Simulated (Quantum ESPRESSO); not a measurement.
# Monolayer TlF: surface electronic structure, part 7 of 11

Aim: the bands that angle-resolved photoemission would see on monolayer TlF, and the vacuum level.

Quantum ESPRESSO 7.5; DFT, PBE, plane waves, ultrasoft GBRV pseudopotentials, scalar-relativistic (the session's first sound run).

So far, gap on the k-mesh (eV): step 2 (the crystal that the slab is cut from) 1.94; step 3 (relaxing the atoms) 2.71; step 8 (with spin–orbit coupling: self-consistent run) 2.65.

## 10. With spin–orbit coupling

Level of this step: DFT, PBE, plane waves, norm-conserving PseudoDojo pseudopotentials, with spin-orbit coupling (Quantum ESPRESSO).

The bands are solved at chosen points on the fixed potential.

The input, bands.in:

```
&control
  calculation = 'bands'
  prefix = 'pes'
  outdir = './tmp'
  pseudo_dir = './pp'
  verbosity = 'high'
/
&system
  ibrav = 0
  nat = 2
  ntyp = 2
  ecutwfc = 84.0
  ecutrho = 336.0
  occupations = 'smearing'
  nbnd = 36
  smearing = 'fd'
  degauss = 0.00147
  noncolin = .true.
  lspinorb = .true.
/
&electrons
  conv_thr = 2e-09
  mixing_beta = 0.3
  electron_maxstep = 120
  mixing_mode = 'local-TF'
  diago_full_acc = .true.
/
ATOMIC_SPECIES
Tl 204.3800 Tl.upf
F 18.9984 F.upf
CELL_PARAMETERS angstrom
 3.775825430 -0.000000000 0.000000000
 -0.222641550 3.769255500 0.000000000
 0.000000000 0.000000000 14.999998930
ATOMIC_POSITIONS crystal
Tl 0.500000000 0.500000000 0.500000050
F 0.000000000 0.000000000 0.500000050
K_POINTS crystal
62
 0.50000000 0.00000000 0.00000000 1
 0.47500000 0.00000000 0.00000000 1
 0.45000000 0.00000000 0.00000000 1
 0.42500000 0.00000000 0.00000000 1
 0.40000000 0.00000000 0.00000000 1
 0.37500000 0.00000000 0.00000000 1
 ! [... 54 more points ...]
 0.02500000 0.02500000 0.00000000 1
 0.00000000 0.00000000 0.00000000 1
```

Started as:

```bash
OMP_NUM_THREADS=1 mpirun -n 8 pw.x -nk 8 -in bands.in > bands.out
```

The log of the run:

```text
[banner, memory and clock lines left out]
Program PWSCF v.7.5 starts

          URL

     Atomic positions and unit cell read from directory:
     ./tmp/pes.save/

     Message from routine setup:
     using ibrav=0 with symmetry is DISCOURAGED, use correct ibrav instead

     G-vector sticks info

     bravais-lattice index     =            0
     lattice parameter (alat)  =       7.1353  a.u.
     unit-cell volume          =    1440.6395 (a.u.)^3
     number of atoms/cell      =            2
     number of atomic types    =            2
     number of electrons       =        20.00
     number of Kohn-Sham states=           36
     kinetic-energy cutoff     =      84.0000  Ry
     charge density cutoff     =     336.0000  Ry
     Exchange-correlation= PBE
                           (   1   4   3   4   0   0   0)
     Non magnetic calculation with spin-orbit

     celldm(1)=   7.135276  celldm(2)=   0.000000  celldm(3)=   0.000000
     celldm(4)=   0.000000  celldm(5)=   0.000000  celldm(6)=   0.000000

     crystal axes: (cart. coord. in units of alat)
               a(1) = (   1.000000  -0.000000   0.000000 )
               a(2) = (  -0.058965   0.998260   0.000000 )
               a(3) = (   0.000000   0.000000   3.972641 )

     reciprocal axes: (cart. coord. in units 2 pi/alat)
               b(1) = (  1.000000  0.059068 -0.000000 )
               b(2) = (  0.000000  1.001743 -0.000000 )
               b(3) = ( -0.000000 -0.000000  0.251722 )

     PseudoPot. # 1 for Tl read from file:
     ./pp/Tl.upf
     Pseudo is Norm-conserving + core correction, Zval = 13.0
     Generated using ONCVPSP code by D. R. Hamann
     Using radial grid of 2130 points, 10 beta functions with:
                l(1) =   0
                l(2) =   0
                l(3) =   1
                l(4) =   1
                l(5) =   1
                l(6) =   1
                l(7) =   2
                l(8) =   2
                l(9) =   2
               l(10) =   2

     PseudoPot. # 2 for F  read from file:
     ./pp/F.upf
     Pseudo is Norm-conserving + core correction, Zval =  7.0
     Generated using ONCVPSP code by D. R. Hamann
     Using radial grid of  832 points,  8 beta functions with:
                l(1) =   0
                l(2) =   0
                l(3) =   1
                l(4) =   1
                l(5) =   1
                l(6) =   1
                l(7) =   2
                l(8) =   2

     atomic species   valence    mass     pseudopotential
     Tl               13.00   204.38000     Tl( 1.00)
     F                 7.00    18.99840     F ( 1.00)

      4 Sym. Ops., with inversion, found

                                    s                        frac. trans.

      isym =  1     identity

 cryst.   s( 1) = (     1          0          0      )
                  (     0          1          0      )
                  (     0          0          1      )

 cart.    s( 1) = (  1.0000000  0.0000000  0.0000000 )
                  (  0.0000000  1.0000000  0.0000000 )
                  (  0.0000000  0.0000000  1.0000000 )

      isym =  2     180 deg rotation - cart. axis [0,0,1]

 cryst.   s( 2) = (    -1          0          0      )
                  (     0         -1          0      )
                  (     0          0          1      )

 cart.    s( 2) = ( -1.0000000 -0.0000000  0.0000000 )
                  (  0.0000000 -1.0000000  0.0000000 )
                  (  0.0000000  0.0000000  1.0000000 )

      isym =  3     inversion

 cryst.   s( 3) = (    -1          0          0      )
                  (     0         -1          0      )
                  (     0          0         -1      )

 cart.    s( 3) = ( -1.0000000 -0.0000000  0.0000000 )
                  (  0.0000000 -1.0000000  0.0000000 )
                  (  0.0000000  0.0000000 -1.0000000 )

      isym =  4     inv. 180 deg rotation - cart. axis [0,0,1]

 cryst.   s( 4) = (     1          0          0      )
                  (     0          1          0      )
                  (     0          0         -1      )

 cart.    s( 4) = (  1.0000000  0.0000000  0.0000000 )
                  (  0.0000000  1.0000000  0.0000000 )
                  (  0.0000000  0.0000000 -1.0000000 )

   Cartesian axes

     site n.     atom                  positions (alat units)
         1        Tl     tau(   1) = (   0.4705175   0.4991300   1.9863207  )
         2        F      tau(   2) = (   0.0000000   0.0000000   1.9863207  )

   Crystallographic axes

     site n.     atom                  positions (cryst. coord.)
         1        Tl     tau(   1) = (  0.5000000  0.5000000  0.5000001  )
         2        F      tau(   2) = (  0.0000000  0.0000000  0.5000001  )

     number of k points=    62  Fermi-Dirac smearing, width (Ry)=  0.0015
                       cart. coord. in units 2pi/alat
        k(    1) = (   0.5000000   0.0295339   0.0000000), wk =   0.0161290
        k(    2) = (   0.4750000   0.0280572   0.0000000), wk =   0.0161290
        k(    3) = (   0.4500000   0.0265805   0.0000000), wk =   0.0161290
        k(    4) = (   0.4250000   0.0251038   0.0000000), wk =   0.0161290
        k(    5) = (   0.4000000   0.0236271   0.0000000), wk =   0.0161290
        k(    6) = (   0.3750000   0.0221504   0.0000000), wk =   0.0161290
        k(    7) = (   0.3500000   0.0206737   0.0000000), wk =   0.0161290
        k(    8) = (   0.3250000   0.0191970   0.0000000), wk =   0.0161290
        k(    9) = (   0.3000000   0.0177203   0.0000000), wk =   0.0161290
        k(   10) = (   0.2750000   0.0162436   0.0000000), wk =   0.0161290
        k(   11) = (   0.2500000   0.0147669   0.0000000), wk =   0.0161290
        k(   12) = (   0.2250000   0.0132903   0.0000000), wk =   0.0161290
        k(   13) = (   0.2000000   0.0118136   0.0000000), wk =   0.0161290
        k(   14) = (   0.1750000   0.0103369   0.0000000), wk =   0.0161290
        k(   15) = (   0.1500000   0.0088602   0.0000000), wk =   0.0161290
        k(   16) = (   0.1250000   0.0073835   0.0000000), wk =   0.0161290
[...]
cryst. coord.
[...]
k(   55) = (   0.1750000   0.1750000   0.0000000), wk =   0.0161290
        k(   56) = (   0.1500000   0.1500000   0.0000000), wk =   0.0161290
        k(   57) = (   0.1250000   0.1250000   0.0000000), wk =   0.0161290
        k(   58) = (   0.1000000   0.1000000   0.0000000), wk =   0.0161290
        k(   59) = (   0.0750000   0.0750000   0.0000000), wk =   0.0161290
        k(   60) = (   0.0500000   0.0500000   0.0000000), wk =   0.0161290
        k(   61) = (   0.0250000   0.0250000   0.0000000), wk =   0.0161290
[...]
Dynamical RAM for                 wfc:      20.58 MB

     Dynamical RAM for     wfc (w. buffer):      20.58 MB

     Dynamical RAM for           str. fact:       4.57 MB

     Dynamical RAM for           local pot:       0.00 MB

     Dynamical RAM for          nlocal pot:      16.58 MB

     Dynamical RAM for                qrad:       7.71 MB

     Dynamical RAM for          rho,v,vnew:      60.81 MB

     Dynamical RAM for           G-vectors:       9.72 MB

     Dynamical RAM for          h,s,v(r/c):       0.24 MB

     Dynamical RAM for          <psi|beta>:       0.06 MB

     Dynamical RAM for                 psi:      41.15 MB

     Dynamical RAM for                hpsi:      41.15 MB

     Dynamical RAM for      wfcinit/wfcrot:      30.89 MB

     The potential is recalculated from file :
     ./tmp/pes.save/charge-density

     Starting wfcs are   26 randomized atomic wfcs +   10 random wfcs

     Band Structure Calculation
     Davidson diagonalization with overlap

     Computing kpt #:     1  of     8 on this pool

     Computing kpt #:     2  of     8 on this pool

     Computing kpt #:     3  of     8 on this pool

     Computing kpt #:     4  of     8 on this pool

     Computing kpt #:     5  of     8 on this pool

     Computing kpt #:     6  of     8 on this pool

     Computing kpt #:     7  of     8 on this pool

     Computing kpt #:     8  of     8 on this pool

     ethr =  1.00E-11,  avg # of iterations = 48.9

     End of band structure calculation

          k = 0.5000 0.0295 0.0000 ( 18712 PWs)   bands (ev):

   -23.4289 -23.4289 -13.6776 -13.6776 -13.5397 -13.5397 -11.5459 -11.5459
   -11.4406 -11.4406 -11.3466 -11.3466  -7.7072  -7.7072  -4.8316  -4.8316
    -4.7320  -4.7320  -2.7510  -2.7510  -0.0340  -0.0340   0.9472   0.9472
     4.2057   4.2057   4.4041   4.4041   4.5717   4.5717   5.2326   5.2326
     5.6381   5.6381   5.6609   5.6609

          k = 0.4750 0.0281 0.0000 ( 18728 PWs)   bands (ev):

   -23.4292 -23.4292 -13.6774 -13.6774 -13.5396 -13.5396 -11.5453 -11.5453
   -11.4402 -11.4402 -11.3467 -11.3467  -7.7042  -7.7042  -4.8335  -4.8335
    -4.7354  -4.7354  -2.7754  -2.7754  -0.0105  -0.0105   0.9506   0.9506
     4.1910   4.1910   4.2340   4.2341   4.7597   4.7597   5.2273   5.2273
     5.4856   5.4856   5.7050   5.7050

          k = 0.4500 0.0266 0.0000 ( 18753 PWs)   bands (ev):

   -23.4302 -23.4302 -13.6767 -13.6767 -13.5393 -13.5393 -11.5434 -11.5434
   -11.4390 -11.4390 -11.3472 -11.3472  -7.6953  -7.6953  -4.8393  -4.8393
    -4.7456  -4.7456  -2.8457  -2.8457   0.0535   0.0535   0.9645   0.9645
     3.9880   3.9880   4.1865   4.1866   5.0094   5.0094   5.1649   5.1649
     5.3628   5.3628   5.6981   5.6981

          k = 0.4250 0.0251 0.0000 ( 18749 PWs)   bands (ev):

   -23.4319 -23.4319 -13.6756 -13.6756 -13.5388 -13.5388 -11.5404 -11.5404
   -11.4372 -11.4372 -11.3478 -11.3478  -7.6802  -7.6802  -4.8489  -4.8489
    -4.7624  -4.7624  -2.9537  -2.9537   0.1397   0.1397   1.0000   1.0000
     3.7646   3.7646   4.1498   4.1498   4.9771   4.9771   5.2433   5.2434
     5.3965   5.3966   5.7105   5.7105

          k = 0.4000 0.0236 0.0000 ( 18729 PWs)   bands (ev):

[...]
5.5174   5.5175   5.8222   5.8222

          k = 0.3750 0.0222 0.0000 ( 18746 PWs)   bands (ev):

[...]
5.5989   5.5989   6.0715   6.0715

          k = 0.3500 0.0207 0.0000 ( 18765 PWs)   bands (ev):

[...]
5.6907   5.6907   6.3815   6.3816

          k = 0.3250 0.0192 0.0000 ( 18761 PWs)   bands (ev):

[...]
5.8231   5.8231   6.7158   6.7158

          k = 0.3000 0.0177 0.0000 ( 18737 PWs)   bands (ev):

[...]
5.9717   5.9717   7.0405   7.0405

          k = 0.2750 0.0162 0.0000 ( 18756 PWs)   bands (ev):

[...]
6.1083   6.1083   7.0123   7.0123

          k = 0.2500 0.0148 0.0000 ( 18767 PWs)   bands (ev):

[...]
6.2102   6.2102   6.8861   6.8861

          k = 0.2250 0.0133 0.0000 ( 18760 PWs)   bands (ev):

[...]
6.2695   6.2695   6.7692   6.7692

          k = 0.2000 0.0118 0.0000 ( 18752 PWs)   bands (ev):

[...]
6.2966   6.2966   6.6662   6.6662

          k = 0.1750 0.0103 0.0000 ( 18731 PWs)   bands (ev):

[...]
6.3069   6.3069   6.5801   6.5801

          k = 0.1500 0.0089 0.0000 ( 18734 PWs)   bands (ev):

[...]
6.3084   6.3084   6.5174   6.5174

          k = 0.1250 0.0074 0.0000 ( 18736 PWs)   bands (ev):

[...]
6.2979   6.2979   6.4920   6.4920

[...]
k = 0.0250-0.0236 0.0000 ( 18803 PWs)   bands (ev):

[...]
k = 0.0500-0.0471 0.0000 ( 18759 PWs)   bands (ev):

[...]
k = 0.0750-0.0707 0.0000 ( 18767 PWs)   bands (ev):

[...]
k = 0.1000-0.0943 0.0000 ( 18745 PWs)   bands (ev):

[...]
k = 0.1250-0.1178 0.0000 ( 18747 PWs)   bands (ev):

[...]
k = 0.1500-0.1414 0.0000 ( 18791 PWs)   bands (ev):

[...]
k = 0.1750-0.1650 0.0000 ( 18785 PWs)   bands (ev):

[...]
k = 0.2000-0.1885 0.0000 ( 18777 PWs)   bands (ev):

[...]
k = 0.2250-0.2121 0.0000 ( 18765 PWs)   bands (ev):

[...]
k = 0.2500-0.2357 0.0000 ( 18775 PWs)   bands (ev):

[...]
k = 0.2750-0.2592 0.0000 ( 18749 PWs)   bands (ev):

[...]
k = 0.3000-0.2828 0.0000 ( 18711 PWs)   bands (ev):

[...]
k = 0.3250-0.3064 0.0000 ( 18703 PWs)   bands (ev):

[...]
k = 0.3500-0.3299 0.0000 ( 18703 PWs)   bands (ev):

[...]
k = 0.3750-0.3535 0.0000 ( 18707 PWs)   bands (ev):

[...]
k = 0.4000-0.3771 0.0000 ( 18679 PWs)   bands (ev):

[...]
k = 0.4250-0.4006 0.0000 ( 18697 PWs)   bands (ev):

[...]
k = 0.4500-0.4242 0.0000 ( 18690 PWs)   bands (ev):

[...]
k = 0.4750-0.4478 0.0000 ( 18698 PWs)   bands (ev):

[...]
k = 0.5000-0.4713 0.0000 ( 18658 PWs)   bands (ev):

[...]
k = 0.1750 0.1856 0.0000 ( 18746 PWs)   bands (ev):

[...]
6.2503   6.2503   7.0007   7.0007

          k = 0.1500 0.1591 0.0000 ( 18748 PWs)   bands (ev):

[...]
6.1696   6.1696   6.8252   6.8252

          k = 0.1250 0.1326 0.0000 ( 18747 PWs)   bands (ev):

[...]
6.1005   6.1005   6.6804   6.6804

          k = 0.1000 0.1061 0.0000 ( 18747 PWs)   bands (ev):

[...]
6.0512   6.0512   6.5725   6.5725

          k = 0.0750 0.0796 0.0000 ( 18761 PWs)   bands (ev):

[...]
6.0379   6.0379   6.5236   6.5236

          k = 0.0500 0.0530 0.0000 ( 18795 PWs)   bands (ev):

[...]
6.1473   6.1473   6.5996   6.5996

          k = 0.0250 0.0265 0.0000 ( 18789 PWs)   bands (ev):

   -23.4838 -23.4838 -13.6468 -13.6468 -13.5287 -13.5287 -11.4773 -11.4773
   -11.4377 -11.4377 -11.2697 -11.2697  -6.8207  -6.8206  -5.3856  -5.3856
    -5.1693  -5.1693  -5.1398  -5.1398  -0.0989  -0.0989   1.8353   1.8353
     2.9362   2.9362   3.0778   3.0778   5.0415   5.0415   6.0495   6.0495
     6.1794   6.1794   6.7718   6.7718

          k = 0.0000 0.0000 0.0000 ( 18815 PWs)   bands (ev):

   -23.4846 -23.4846 -13.6466 -13.6466 -13.5282 -13.5282 -11.4769 -11.4769
   -11.4379 -11.4379 -11.2669 -11.2669  -6.7853  -6.7853  -5.4431  -5.4431
    -5.1691  -5.1691  -5.1442  -5.1442  -0.1051  -0.1051   1.8218   1.8218
     2.9255   2.9255   3.0650   3.0650   5.0876   5.0876   6.0680   6.0680
     6.1759   6.1759   6.8579   6.8579

     XML data file, pseudopotentials, collected wavefunctions

                                        0.00s GPU  (     399 calls)
```

It took 6.5 min on 8 MPI ranks of Arm Neoverse N1, shared host.

Numbers from this step:

* gap on the path: 2.646 eV
* least direct gap on the path: 2.717 eV
* valence top on path: -2.00e-4 eV

Electronic bands along the path, in eV, zero at the valence-band maximum; v1 is the highest filled band, c1 the lowest empty one:

| point | v4 | v3 | v2 | v1 | c1 | c2 |
| --- | --- | --- | --- | --- | --- | --- |
| S | -1.98 | -1.98 | 0.00 | 0.00 | 2.72 | 2.72 |
| halfway | -2.24 | -2.24 | -1.37 | -1.37 | 2.92 | 2.92 |
| Γ | -2.42 | -2.42 | -2.39 | -2.39 | 2.65 | 2.65 |
| halfway | -2.18 | -2.18 | -1.01 | -1.01 | 3.28 | 3.28 |
| N | -2.38 | -2.38 | -2.08 | -2.08 | 4.27 | 4.27 |
| jump to P | -2.38 | -2.38 | -2.08 | -2.08 | 4.27 | 4.27 |
| halfway | -2.14 | -2.14 | -0.56 | -0.56 | 3.27 | 3.27 |
| Γ | -2.42 | -2.42 | -2.39 | -2.39 | 2.65 | 2.65 |

The path shows an indirect gap of 2.65 eV (valence top at S, conduction bottom at Γ). The least direct gap is 2.72 eV.

(Part 7 of 11 ends here.)

[Logs are printed without paths, hosts, clocks, repeated set-up lines and the standing remarks that a program may print on its own settings, such as how far it seeks lower states.]

[Hosts, paths, dates, database ids (printed as entryN), source tags and the programs' standing remarks are cut or masked in the printed files.]

[Maps of the electrostatic potential energy from the unnamed code leave out the sawtooth potential of an applied field or a dipole correction, so their vacuum need not be flat; work functions include it.]
